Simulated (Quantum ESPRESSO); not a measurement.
## LiBr (Fm-3m): phonons against volume

Wanted: mode Grüneisen parameters of LiBr and a free-energy fit over volumes.

What experiment has found for this phase:
- volume expansion coefficient 149.4 1e-6/K and heat capacity C_P per formula unit 48.9 J/mol/K near room temperature (given in “High-Throughput Prediction of Finite-Temperature Properties using the Quasi-Harmonic Approximation”, 2016, arXiv:1603.06924)
- volume expansion coefficient 146.7 1e-6/K near room temperature (given in “Descriptors for thermal expansion in solids”, 2017, arXiv:1701.03966)

Method: DFT LDA, scalar-relativistic, plane waves, GBRV ultrasoft pseudopotentials, in Quantum ESPRESSO 7.5.

### 1. Set-up

Symmetry: Fm-3m, No. 225, cubic system. The conventional cell has a = 5.501 Å, b = 5.501 Å, c = 5.501 Å, α = 90.00°, β = 90.00°, γ = 90.00°. Nearest to Li lie 6 Br at 2.75 Å. Nearest to Br lie 6 Li at 2.75 Å. Farther neighbours and most contacts between anions are not listed.

Coordinates:

```cif
data_structure
_symmetry_space_group_name_H-M 'P 1'
_symmetry_Int_Tables_number 1
_cell_length_a 3.8900
_cell_length_b 3.8900
_cell_length_c 3.8900
_cell_angle_alpha 60.000
_cell_angle_beta 60.000
_cell_angle_gamma 60.000
_cell_volume 41.62
loop_
_atom_site_label
_atom_site_type_symbol
_atom_site_fract_x
_atom_site_fract_y
_atom_site_fract_z
_atom_site_occupancy
Li1 Li 0.00000 0.00000 0.00000 1
Br2 Br 0.50000 0.50000 0.50000 1
```

### 2. A first coarse run

A cheap single point shows whether the cell is a metal or an insulator and how far it is from rest; that sets the k-mesh and the occupations of what follows.

probe.in

```
 &control
    calculation='scf',
    prefix='x',
    outdir='./tmp',
    pseudo_dir='./pseudo',
    tprnfor=.true.,
    tstress=.true.,
    verbosity='high',
 /
 &system
    ibrav=0,
    nat=2,
    ntyp=2,
    ecutwfc=45.0,
    ecutrho=270.0,
    occupations='smearing',
    smearing='gaussian',
    degauss=0.01,
 /
 &electrons
    conv_thr=1.0d-07,
    mixing_beta=0.7,
    electron_maxstep=100,
 /
ATOMIC_SPECIES
 Li      6.9400  Li.upf
 Br     79.9040  Br.upf
CELL_PARAMETERS angstrom
     0.000000000    2.750650000    2.750650000
     2.750650000    0.000000000    2.750650000
     2.750650000    2.750650000    0.000000000
ATOMIC_POSITIONS crystal
 Li     0.000000000   0.000000000   0.000000000
 Br     0.500000000   0.500000000   0.500000000
K_POINTS automatic
 6 6 6 0 0 0
```

Started as:

```console
OMP_NUM_THREADS=1 mpirun -n 8 pw.x -nk 8 -in probe.in > probe.out
```

What it wrote:

```text
Program PWSCF v.7.5

     This program is part of the open-source Quantum ESPRESSO suite
     for quantum simulation of materials; please cite
         "P. Giannozzi et al., J. Phys.:Condens. Matter 21 395502 (2009);
         "P. Giannozzi et al., J. Phys.:Condens. Matter 29 465901 (2017);
         "P. Giannozzi et al., J. Chem. Phys. 152 154105 (2020);
     in publications or presentations arising from this work. More details at

     Message from routine setup:
     using ibrav=0 with symmetry is DISCOURAGED, use correct ibrav instead

     G-vector sticks info
     --------------------
     sticks:   dense  smooth     PW     G-vecs:    dense   smooth      PW
     Sum        1015     673    211                20995    11575    1989

     Using Slab Decomposition

     bravais-lattice index     =            0
     lattice parameter (alat)  =       7.3510  a.u.
     unit-cell volume          =     280.8876 (a.u.)^3
     number of atoms/cell      =            2
     number of atomic types    =            2
     number of electrons       =        10.00
     number of Kohn-Sham states=            9
     kinetic-energy cutoff     =      45.0000  Ry
     charge density cutoff     =     270.0000  Ry
     scf convergence threshold =      1.0E-07
     mixing beta               =       0.7000
     number of iterations used =            8  plain     mixing
     Exchange-correlation=  SLA  PZ   NOGX NOGC
                           (   1   1   0   0   0   0   0)

     celldm(1)=   7.351047  celldm(2)=   0.000000  celldm(3)=   0.000000
     celldm(4)=   0.000000  celldm(5)=   0.000000  celldm(6)=   0.000000

     crystal axes: (cart. coord. in units of alat)
               a(1) = (   0.000000   0.707107   0.707107 )
               a(2) = (   0.707107   0.000000   0.707107 )
               a(3) = (   0.707107   0.707107   0.000000 )

     reciprocal axes: (cart. coord. in units 2 pi/alat)
               b(1) = ( -0.707107  0.707107  0.707107 )
               b(2) = (  0.707107 -0.707107  0.707107 )
               b(3) = (  0.707107  0.707107 -0.707107 )

     PseudoPot. # 1 for Li read from file:
     ./pseudo/Li.upf
     Pseudo is Ultrasoft, Zval =  3.0
     Using radial grid of  751 points,  5 beta functions with:
                l(1) =   0
                l(2) =   0
                l(3) =   0
                l(4) =   1
                l(5) =   1
     Q(r) pseudized with 10 coefficients,  rinner =    1.150   1.150   1.150

     PseudoPot. # 2 for Br read from file:
     ./pseudo/Br.upf
     Pseudo is Ultrasoft + core correction, Zval =  7.0
     Using radial grid of  879 points,  6 beta functions with:
                l(1) =   0
                l(2) =   0
                l(3) =   1
                l(4) =   1
                l(5) =   2
                l(6) =   2
     Q(r) pseudized with  8 coefficients,  rinner =    1.100   1.100   1.100
                                                       1.100   1.100

     atomic species   valence    mass     pseudopotential
     Li                3.00     6.94000     Li( 1.00)
     Br                7.00    79.90400     Br( 1.00)

     48 Sym. Ops., with inversion, found

                                    s                        frac. trans.

      isym =  1     identity

 cryst.   s( 1) = (     1          0          0      )
                  (     0          1          0      )
                  (     0          0          1      )

 cart.    s( 1) = (  1.0000000 -0.0000000  0.0000000 )
                  ( -0.0000000  1.0000000  0.0000000 )
                  ( -0.0000000  0.0000000  1.0000000 )

      isym =  2     180 deg rotation - cart. axis [0,0,1]

 cryst.   s( 2) = (     0          1         -1      )
                  (     1          0         -1      )
                  (     0          0         -1      )

 cart.    s( 2) = ( -1.0000000  0.0000000  0.0000000 )
                  (  0.0000000 -1.0000000  0.0000000 )
                  (  0.0000000 -0.0000000  1.0000000 )

      isym =  3     180 deg rotation - cart. axis [0,1,0]

 cryst.   s( 3) = (     0         -1          1      )
                  (     0         -1          0      )
                  (     1         -1          0      )

 cart.    s( 3) = ( -1.0000000 -0.0000000 -0.0000000 )
                  (  0.0000000  1.0000000 -0.0000000 )
                  (  0.0000000  0.0000000 -1.0000000 )

      isym =  4     180 deg rotation - cart. axis [1,0,0]

 cryst.   s( 4) = (    -1          0          0      )
                  (    -1          0          1      )
                  (    -1          1          0      )

 cart.    s( 4) = (  1.0000000  0.0000000 -0.0000000 )
                  ( -0.0000000 -1.0000000 -0.0000000 )
                  ( -0.0000000 -0.0000000 -1.0000000 )

      isym =  5     180 deg rotation - cart. axis [1,1,0]

 cryst.   s( 5) = (    -1          0          1      )
[...]
cart.    s( 5) = ( -0.0000000  1.0000000 -0.0000000 )
[...]
isym =  6     180 deg rotation - cart. axis [1,-1,0]

 cryst.   s( 6) = (     0         -1          0      )
[...]
cart.    s( 6) = (  0.0000000 -1.0000000 -0.0000000 )
[...]
isym =  7      90 deg rotation - cart. axis [0,0,-1]

 cryst.   s( 7) = (     0          1          0      )
[...]
cart.    s( 7) = (  0.0000000  1.0000000  0.0000000 )
[...]
isym =  8      90 deg rotation - cart. axis [0,0,1]

 cryst.   s( 8) = (     1          0         -1      )
[...]
cart.    s( 8) = ( -0.0000000 -1.0000000  0.0000000 )
[...]
isym =  9     180 deg rotation - cart. axis [1,0,1]

 cryst.   s( 9) = (    -1          1          0      )
[...]
cart.    s( 9) = (  0.0000000  0.0000000  1.0000000 )
[...]
isym = 10     180 deg rotation - cart. axis [-1,0,1]

 cryst.   s(10) = (     0          0         -1      )
[...]
cart.    s(10) = ( -0.0000000  0.0000000 -1.0000000 )
[...]
isym = 11      90 deg rotation - cart. axis [0,1,0]

 cryst.   s(11) = (     0          0          1      )
[...]
cart.    s(11) = ( -0.0000000 -0.0000000  1.0000000 )
[...]
isym = 12      90 deg rotation - cart. axis [0,-1,0]

 cryst.   s(12) = (     1         -1          0      )
[...]
cart.    s(12) = (  0.0000000 -0.0000000 -1.0000000 )
[...]
isym = 13     180 deg rotation - cart. axis [0,1,1]

[...]
11.5180

     occupation numbers
     1.0000   1.0000   1.0000   1.0000   1.0000   0.0000   0.0000   0.0000
     0.0000

          k = 0.2357 0.2357-0.2357 (  1441 PWs)   bands (ev):

   -41.5528 -11.4140  -0.6183   1.5361   1.5361   7.3296  10.1412  10.1412
    12.0501

     occupation numbers
     1.0000   1.0000   1.0000   1.0000   1.0000   0.0000   0.0000   0.0000
     0.0000

          k =-0.3536-0.3536 0.3536 (  1458 PWs)   bands (ev):

   -41.5525 -11.2870  -1.1936   1.4762   1.4762   7.0881   9.6450   9.6450
    13.2709

     occupation numbers
     1.0000   1.0000   1.0000   1.0000   1.0000   0.0000   0.0000   0.0000
     0.0000

          k = 0.2357 0.0000-0.0000 (  1431 PWs)   bands (ev):

   -41.5533 -11.6104   0.8385   1.4085   1.4085   7.7335  10.6343  10.6360
    12.2189

     occupation numbers
     1.0000   1.0000   1.0000   1.0000   1.0000   0.0000   0.0000   0.0000
     0.0000

          k = 0.3536 0.1179-0.1179 (  1426 PWs)   bands (ev):

   -41.5528 -11.4124  -0.2495   1.1577   1.1934   8.4373   9.6751  10.4792
    11.5220

     occupation numbers
     1.0000   1.0000   1.0000   1.0000   1.0000   0.0000   0.0000   0.0000
     0.0000

          k =-0.2357-0.4714 0.4714 (  1435 PWs)   bands (ev):

   -41.5524 -11.2414  -0.9812   0.7832   1.2154   8.0736   9.5197  10.4742
    12.2702

     occupation numbers
     1.0000   1.0000   1.0000   1.0000   1.0000   0.0000   0.0000   0.0000
     0.0000

          k =-0.1179-0.3536 0.3536 (  1427 PWs)   bands (ev):

   -41.5525 -11.2860  -0.7776   0.6306   1.4546   8.0914  10.0230  10.1059
    11.9308

     occupation numbers
     1.0000   1.0000   1.0000   1.0000   1.0000   0.0000   0.0000   0.0000
     0.0000

          k = 0.0000-0.2357 0.2357 (  1416 PWs)   bands (ev):

[...]
occupation numbers
[...]
k = 0.4714 0.0000-0.0000 (  1439 PWs)   bands (ev):

[...]
occupation numbers
[...]
k =-0.1179-0.5893 0.5893 (  1435 PWs)   bands (ev):

[...]
occupation numbers
[...]
k =-0.0000-0.4714 0.4714 (  1430 PWs)   bands (ev):

[...]
occupation numbers
[...]
k =-0.7071 0.0000 0.0000 (  1428 PWs)   bands (ev):

   -41.5521 -11.0950  -1.2082   0.5769   0.5769   7.8095   8.6538  13.0847
    13.8957

     occupation numbers
     1.0000   1.0000   1.0000   1.0000   1.0000   0.0000   0.0000   0.0000
     0.0000

          k =-0.2357-0.4714 0.7071 (  1429 PWs)   bands (ev):

   -41.5524 -11.2397  -0.6089   0.3076   1.0672   9.0892   9.5948  10.1327
    12.0203

     occupation numbers
     1.0000   1.0000   1.0000   1.0000   1.0000   0.0000   0.0000   0.0000
     0.0000

          k =-0.1179-0.3536 0.5893 (  1430 PWs)   bands (ev):

   -41.5522 -11.1485  -0.7226  -0.0703   0.8903   9.1744   9.4640  11.2305
    11.6407

     occupation numbers
     1.0000   1.0000   1.0000   1.0000   1.0000   0.0000   0.0000   0.0000
     0.0000

          k =-0.7071 0.2357 0.0000 (  1430 PWs)   bands (ev):

   -41.5521 -11.0989  -0.8543   0.0116   0.5781   8.7141   9.8662  11.3088
    12.0600

     occupation numbers
     1.0000   1.0000   1.0000   1.0000   1.0000   0.0000   0.0000   0.0000
     0.0000

     the Fermi energy is     4.3493 ev

!    total energy              =     -61.08513930 Ry
     estimated scf accuracy    <       0.00000008 Ry
     smearing contrib. (-TS)   =      -0.00000000 Ry
     internal energy E=F+TS    =     -61.08513930 Ry

     The total energy is F=E-TS. E is the sum of the following terms:
     one-electron contribution =      -8.60006132 Ry
     hartree contribution      =       6.59428694 Ry
     xc contribution           =     -29.09742276 Ry
     ewald contribution        =     -29.98194216 Ry

     convergence has been achieved in   5 iterations

     Forces acting on atoms (cartesian axes, Ry/au):

     atom    1 type  1   force =    -0.00000000    0.00000000    0.00000000
     atom    2 type  2   force =     0.00000000   -0.00000000   -0.00000000
     The non-local contrib.  to forces
     atom    1 type  1   force =    -0.00000000    0.00000000    0.00000000
     atom    2 type  2   force =     0.00000000    0.00000000    0.00000000
     The ionic contribution  to forces
     atom    1 type  1   force =    -0.00000000   -0.00000000   -0.00000000
     atom    2 type  2   force =    -0.00000000    0.00000000   -0.00000000
     The local contribution  to forces
     atom    1 type  1   force =     0.00000000   -0.00000000    0.00000000
     atom    2 type  2   force =     0.00000000    0.00000000    0.00000000
     The core correction contribution to forces
     atom    1 type  1   force =     0.00000000    0.00000000    0.00000000
     atom    2 type  2   force =    -0.00000000    0.00000000   -0.00000000
     The Hubbard contrib.    to forces
     atom    1 type  1   force =     0.00000000    0.00000000    0.00000000
     atom    2 type  2   force =     0.00000000    0.00000000    0.00000000
     The SCF correction term to forces
     atom    1 type  1   force =     0.00000000    0.00000000   -0.00000000
     atom    2 type  2   force =    -0.00000000   -0.00000000   -0.00000000

     Total force =     0.000000     Total SCF correction =     0.000000

     Computing stress (Cartesian axis) and pressure

          total   stress  (Ry/bohr**3)                   (kbar)     P=      -28.09
  -0.00019095  -0.00000000  -0.00000000          -28.09       -0.00       -0.00
  -0.00000000  -0.00019095  -0.00000000           -0.00      -28.09       -0.00
  -0.00000000  -0.00000000  -0.00019095           -0.00       -0.00      -28.09

     kinetic stress (kbar)   4225.07      0.00      0.00
                                0.00   4225.07      0.00
                                0.00      0.00   4225.07

     local   stress (kbar)   4038.65      0.00      0.00
                                0.00   4038.65      0.00
                                0.00      0.00   4038.65

     nonloc. stress (kbar)  -2288.66     -0.00     -0.00
                               -0.00  -2288.66     -0.00
                               -0.00     -0.00  -2288.66

     hartree stress (kbar)   1151.18      0.00      0.00
                                0.00   1151.18     -0.00
                                0.00     -0.00   1151.18

     exc-cor stress (kbar)   8859.75      0.00      0.00
                                0.00   8859.75      0.00
                                0.00      0.00   8859.75

     corecor stress (kbar) -10780.07     -0.00     -0.00
                               -0.00 -10780.07     -0.00
                               -0.00     -0.00 -10780.07

     ewald   stress (kbar)  -5234.00     -0.00      0.00
                               -0.00  -5234.00      0.00
                                0.00      0.00  -5234.00

     hubbard stress (kbar)      0.00      0.00      0.00
                                0.00      0.00      0.00
                                0.00      0.00      0.00

     DFT-D   stress (kbar)      0.00      0.00      0.00
[...]
XDM     stress (kbar)      0.00      0.00      0.00
[...]
dft-nl  stress (kbar)      0.00      0.00      0.00
                                0.00      0.00      0.00
                                0.00      0.00      0.00

     TS-vdW  stress (kbar)      0.00      0.00      0.00
                                0.00      0.00      0.00
                                0.00      0.00      0.00

     MDB     stress (kbar)      0.00      0.00      0.00
                                0.00      0.00      0.00
                                0.00      0.00      0.00

     3D-RISM stress (kbar)      0.00      0.00      0.00
                                0.00      0.00      0.00
                                0.00      0.00      0.00

     Writing all to output data dir ./tmp/x.save/ :
     XML data file, charge density, pseudopotentials, collected wavefunctions

   JOB DONE.
```

Elapsed: 3.1 s, on 8 MPI ranks of Intel Xeon at 2.70GHz, shared host.

Numbers from this step:

- volume per atom: 20.81 Å³
- pressure: -2.809 GPa
- gap on the k-mesh: 4.642 eV

The start is under -2.8 GPa at this level and looks like an insulator or semiconductor on this mesh.

(Part 1 of 8 ends here.)

[Logs are printed without paths, hosts, clocks, repeated set-up lines and the standing remarks that a program may print on its own settings, such as how far it seeks lower states.]

[Hosts, paths, dates, database ids (printed as entryN), source tags and the programs' standing remarks are cut or masked in the printed files.]

[A step with changed settings may run another functional than the one named; its input shows which.]

[Of the runs on displaced cells, only some may be shown.]
